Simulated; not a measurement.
# B_i (void) (0) in a 80-atom cell of Al2O3 (R-3c), part 2 of 2

Wanted: the geometry of B_i (void) at charge 0 in Al2O3 (R-3c), and the states that it brings. We take a cell of 80 host atoms with 1 B put in.

Plane-wave PAW DFT, PBEsol; relaxation and single points of a defect supercell.

So far. Step 2 (Geometry, PBEsol): Among the atoms that came to bonding distance: O10–B81 1.46 Å (from 1.93).

### Step 3. Single point

Level of this step: plane-wave PAW DFT, PBEsol; single point of a neutral defect supercell on the structure relaxed with PBEsol; PAW set soft_1.

Defect states can disperse in a cell of this size, so the energy is taken again at a 2×2×2 shifted mesh, on the relaxed structure. This run also reports how far each state near the gap is spread, and the spin density at the nuclei.

The sampling is now a 2×2×2 shifted mesh.

Input file q0_M1.point/input.yaml:

```yaml
crystal:
  checkpoint: "../q0_M1.relax.run"
  host: checkpoint
basis:
  ecutwfc: 420
  xc_grid: 2
hamiltonian:
  xc: pbesol
  pseudopotentials: { kind: paw, paw: { folder: soft_1 }, xc_functional: pbe }
kpoints:
  mp_grid: { grid: [2, 2, 2], shift: [0.5, 0.5, 0.5] }
magnetization:
  spin_polarized: true
  initial_magnetization: 1
  spin_locking: { lock_magnetization: hard }
scf:
  occupations: { method: fermi_dirac, width: 0.01 }
  max_iter: 60
output:
  forces: true
  eigenvalues: true
  charged_corrections:
    epsilon: [3.29, 3.29, 3.26]
    static_epsilon: [9.66, 9.66, 11.75]
    defect_position: [0.494839, 0.495925, 0.009237]
  eigenstates: { localisation: true }
  populations: true
  efg: {}
checkpoint:
  read: "../q0_M1.relax.run"
  write: "../q0_M1.point.run"
  compress: false
  write_wavefunctions: false
  write_every: 100000
```

Started as:

```
dft run input.yaml --threads 4 --pin off --max-ram 7536MiB --backend cpu --events-out ev --progress --plain --runs-dir out
```

Numbers of over 12 decimals in the logs are rounded to 6 here.

The log of the run:

```text
[...]
crystal.checkpoint: the structure is that of <dir>, a `relax` run, at its step 18: its result, under pbesol at a charge of 0 e; 81 atoms read, 0 with a starting moment; crystal.structure_sha256 for this input is
[...]
Crystal: 81 atoms, lattice volume = 684.717 Å³
Basis set: ecut = 420 eV, 13355 PW (Γ), exchange–correlation on 144×144×144 points (8 copies of the dense FFT grid, shifted against one another)
Bands: 275, of which v1, the nominal top of the filled ones, is band 194 counted from 1 (193 counted from 0)
Symmetry: 1 space group operations
[...]
k-points: 4 of 8 (time reversal used)
[...]
Stability of the state it starts from, as read at its close in the collinear treatment: not read negative (Ritz values of 1 − χ₀K, real part plus size of imaginary part, from 1.0 to 1.3, by its mixing steps under no symmetry); [...]
Starting moments: Σ|m| = 1 μB on 81 of 81 sites; this step starts from the density that it was given
[...]
iter 1 solved again at ethr=6.70e-7 eV; its pass at ethr=3.10e-3 eV (dr2=2.59e-3 eV) is discarded
[...]
SCF iter   7: F=-43974.974161 eV  HF=-43974.974161 eV  |F-HF|=3.76e-9  |Δ(HF+E_count)|=   1.27e-8  Δρ=6.39e-7 (↑6.39e-7 ↓6.23e-7)  dr2=7.26e-9  dr2_m=7.36e-11  M=1.000 μB ∫|m|=1.072 μB  ethr=1.35e-11  ⟨swp⟩=3.0  Hψ=4944  notcnv=0
SCF 1 converged in 7 iterations: F = -43974.974161 eV  dr2 = 7.26e-9
[...]
SCF converged after 7 iterations
[...]
Magnetization: 1.0000 μB (194.0000 up, 193.0000 down)
Absolute magnetization: 1.0744 μB (∫|ρ↑−ρ↓|, with the PAW one-centre terms)
[...]
Per-site moments (μB) at R_I (Å): [(5.583843107189619e-5, 0.736599), (0.000322573, 0.752732), (-8.791086323164595e-6, 0.763882), [... 78 left out ...]
Free energy (F): -43974.974161 eV
[...]
Internal energy: -43974.974161 eV  (E = F + TS)
E sigma→0 (E₀):  -43974.974161 eV
Fermi energy:    13.180298 (↑ 13.360305, ↓ 12.328724) eV
[...]
--- Forces (eV/Å), atoms counted from 1 ---
  atom   1  Al    -0.00334804     0.03956600    -0.00769876
  atom   2  Al    -0.00274680     0.01025485    -0.01427165
  [... 7 atoms left out ...]
  atom  10  O     -0.04277772    -0.07921888    -0.00667107
  [... 1 atom left out ...]
  atom  12  Al    -0.01145163    -0.01417440     0.07636272
  [... 15 atoms left out ...]
  atom  28  O     -0.02029644     0.03965343     0.05715080
  [... 7 atoms left out ...]
  atom  36  O      0.01251097     0.05314996    -0.02784015
  [... 7 atoms left out ...]
  atom  44  Al    -0.03058641     0.01059885    -0.02026268
  [... 2 atoms left out ...]
  atom  47  O      0.01249695    -0.03177191     0.04552410
  [... 11 atoms left out ...]
  atom  59  O      0.04767785     0.02682935    -0.02529945
  [... 3 atoms left out ...]
  atom  63  Al    -0.01018727    -0.01428939    -0.04836074
  [... 11 atoms left out ...]
  atom  75  O      0.01398707     0.01272537     0.01935916
  [... 5 atoms left out ...]
  atom  81  B     -0.00651225     0.02473572    -0.04325327
  max |Σ_I F_I| component: 1.62e-5 eV/Å
--- PAW observables at the nuclei: V_zz in 10²¹ V/m², potentials from the cell's mean, atoms counted from 1 ---
  [... 18 lines on atoms farther from the defect left out ...]
  atom  10  O  V_zz =    -6.039351   η = 0.8337   by run symmetry: allowed
            electrostatic potential = -624.684970 V   contact ρ = 2145.617148 e/Å³   contact ρ_s (e/Å³): all electrons +0.042188, valence +0.159058
  [... 2 lines on atoms farther from the defect left out ...]
  atom  12  Al V_zz =    -6.369755   η = 0.4422   by run symmetry: allowed
[...]
atom  28  O  V_zz =    -4.003221   η = 0.6777   by run symmetry: allowed
[...]
atom  36  O  V_zz =    -5.068984   η = 0.9505   by run symmetry: allowed
[...]
atom  44  Al V_zz =    -0.552653   η = 0.3654   by run symmetry: allowed
[...]
atom  47  O  V_zz =    +4.162688   η = 0.2528   by run symmetry: allowed
[...]
atom  59  O  V_zz =    -6.492689   η = 0.3014   by run symmetry: allowed
[...]
atom  63  Al V_zz =    +1.357059   η = 0.5633   by run symmetry: allowed
[...]
atom  75  O  V_zz =    -3.923771   η = 0.3109   by run symmetry: allowed
[...]
atom  81  B  V_zz =    +2.493877   η = 0.5676   by run symmetry: allowed
[...]
--- Band table (eV; the first three rows and the last of 8) ---
[...]
[... further k-points left out ...]
--- Löwdin populations: 81 sites ---
  site symbol       q [e]    m [muB]
     0     Al      1.7014     0.0002
     1     Al      1.7304     0.0012
  [... 7 atoms left out ...]
     9      O      6.5689     0.0638
  [... 1 atom left out ...]
    11     Al      1.8842     0.0166
  [... 15 atoms left out ...]
    27      O      6.7587     0.0926
  [... 7 atoms left out ...]
    35      O      6.7781    -0.0027
  [... 7 atoms left out ...]
    43     Al      1.7375     0.0107
  [... 2 atoms left out ...]
    46      O      6.5897     0.0352
  [... 11 atoms left out ...]
    58      O      6.7787     0.0254
  [... 3 atoms left out ...]
    62     Al      1.7638     0.0274
  [... 11 atoms left out ...]
    74      O      6.7659     0.0061
  [... 5 atoms left out ...]
    80      B      3.3040     0.6423
  spilling = 0.007950 (of n_electrons = 387.000000)
```

The job ended after 2.3 min (4 threads of Arm Neoverse V1, shared host; peak memory 4 GiB; 9.2 min of CPU time).

Under PBEsol at a 2×2×2 shifted mesh the largest force component on this structure is 0.08 eV/Å.

From eigenstates.tsv, first k-point; energies on the run's zero. The participation number counts the atoms that a state is spread over, of 81; bands count from 0.

| spin | band | energy (eV) | occupation | participation | largest share on | share |
| --- | --- | --- | --- | --- | --- | --- |
| down | 187 | 7.420 | 1.00 | 31.0 | O77 | 0.08 |
| down | 188 | 7.442 | 1.00 | 40.1 | O30 | 0.05 |
| down | 189 | 7.463 | 1.00 | 29.4 | O19 | 0.08 |
| down | 190 | 7.597 | 1.00 | 34.2 | O69 | 0.08 |
| down | 191 | 7.620 | 1.00 | 36.0 | O59 | 0.07 |
| down | 192 | 10.870 | 1.00 | 4.6 | B81 | 0.42 |
| down | 193 | 13.704 | 0.00 | 7.4 | B81 | 0.33 |
| down | 194 | 14.150 | 0.00 | 45.3 | B81 | 0.11 |
| down | 195 | 15.351 | 0.00 | 44.5 | B81 | 0.08 |
| down | 196 | 15.870 | 0.00 | 38.0 | B81 | 0.10 |
| down | 197 | 16.307 | 0.00 | 37.1 | B81 | 0.07 |
| up | 188 | 7.434 | 1.00 | 37.8 | O8 | 0.06 |
| up | 189 | 7.451 | 1.00 | 32.2 | O19 | 0.08 |
| up | 190 | 7.592 | 1.00 | 34.7 | O69 | 0.08 |
| up | 191 | 7.606 | 1.00 | 38.2 | O59 | 0.06 |
| up | 192 | 10.521 | 1.00 | 4.8 | B81 | 0.41 |
| up | 193 | 12.613 | 1.00 | 4.3 | B81 | 0.44 |
| up | 194 | 14.065 | 0.00 | 76.3 | B81 | 0.03 |
| up | 195 | 15.241 | 0.00 | 30.9 | B81 | 0.12 |
| up | 196 | 15.763 | 0.00 | 44.8 | B81 | 0.09 |
| up | 197 | 16.141 | 0.00 | 27.5 | B81 | 0.11 |
| up | 198 | 16.470 | 0.00 | 62.4 | O6 | 0.03 |

Under PBEsol at the first k-point of a 2×2×2 shifted mesh, the highest filled state is spin up, spread over 4 of 81 atoms, and the lowest empty one, 1.09 eV above it, is spin down, spread over 7 of 81 atoms.

Valence electrons by atom (Löwdin), nearest atoms first, with the excess over far atoms of the same element, which can also hold differences between inequivalent host sites (the log counts sites from 0):

| atom | distance from the centre (Å) | electrons | excess |
| --- | --- | --- | --- |
| B81 | 0.76 | 3.304 | - |
| O47 | 1.76 | 6.590 | -0.185 |
| Al63 | 1.87 | 1.764 | 0.020 |
| Al12 | 1.94 | 1.884 | 0.140 |
| O75 | 2.07 | 6.766 | -0.009 |
| O10 | 2.19 | 6.569 | -0.206 |
| O28 | 2.23 | 6.759 | -0.016 |
| O36 | 2.26 | 6.778 | 0.004 |

The largest moments in the atoms' spheres: B81 0.17, O28 0.09, O10 0.05, O47 0.03, O59 0.02, Al12 0.01 μB.

Isotropic hyperfine couplings from the contact spin densities (Fermi contact term with core polarisation, no dipolar part), the largest:

| atom | isotope | distance from the centre (Å) | contact spin density (e/Å³) | A (MHz) |
| --- | --- | --- | --- | --- |
| Al12 | 27Al | 1.94 | 0.876 | 151.3 |
| O28 | 17O | 2.23 | 1.60 | -143.9 |
| B81 | 11B | 0.76 | 0.420 | 89.3 |
| Al32 | 27Al | 3.77 | 0.254 | 43.8 |
| O47 | 17O | 1.76 | 0.417 | -37.4 |
| Al63 | 27Al | 1.87 | 0.207 | 35.7 |
| Al44 | 27Al | 2.77 | 0.191 | 32.9 |
| O59 | 17O | 2.30 | 0.271 | -24.3 |
| O75 | 17O | 2.07 | 0.0946 | -8.5 |
| Al24 | 27Al | 2.80 | -0.0429 | -7.4 |

From the caveats of place-levels on the PBEsol run of this state at a 2×2×2 shifted mesh, each cut to its opening words:

- charge 0 (1 μB): its displacements don't fall off away from the defect: farther atoms stand 0.032 Å off the host's places

### Step 4. Results

| Quantity | Value |
| --- | --- |
| charge | 0 |
| total moment | 1.00 μB, locked in the input |
| energy gained in the first finished relaxation of this state as set up | 5.36 eV, from the start as set up |
| largest displacement from the places given at the start | 0.76 Å |
| neighbours of B81 | O 1.46, O 1.61, Al 1.95, Al 2.26, Al 2.30, Al 2.40, O 2.40 Å |
| highest filled state at the first k-point | spin up, spread over 4 of 81 atoms |
| lowest empty state at the first k-point | 1.09 eV above it, spin down, spread over 7 of 81 atoms |
| largest contact hyperfine coupling | 151 MHz (27Al, Al12) |

At charge 0 the cell relaxes by 5.36 eV from its start (a figure that depends in part on that start) in its first finished relaxation; after the last one (PBEsol) atoms stand up to 0.76 Å from the places given at the start; at the first k-point the highest filled state is spread over 4 of 81 atoms and the lowest empty one lies 1.09 eV above it. place-levels (PBEsol) holds charge 0 at 1 μB, and puts (+1/0) at 5.72 eV (no change of the lowest state) and (0/−1) at 4.26 eV (no change of the lowest state) above the valence top, with a gap of 6.04 eV. The energy fell by 5.356 eV from the randomly displaced start; against the sites as typed, B81 ends farthest off, by 0.76 Å, once the mean shift is taken out. B81 ends 0.76 Å from where it was put, so the defect's name tells the start alone. Keep in mind: PBEsol makes the gap too small and tends to spread out bound carriers.

[Logs are printed without paths, hosts, clocks, repeated set-up lines and the standing remarks that a program may print on its own settings, such as how far it seeks lower states.]

[Hosts, paths, dates, database ids (printed as entryN), source tags and the programs' standing remarks are cut or masked in the printed files.]

[A defect's name tells the site on which it was built; relaxed atoms can leave that site.]

[For some hosts the program warned that the k-mesh of the response run may be too coarse for force constants and the static dielectric constant; such warnings are not shown here.]
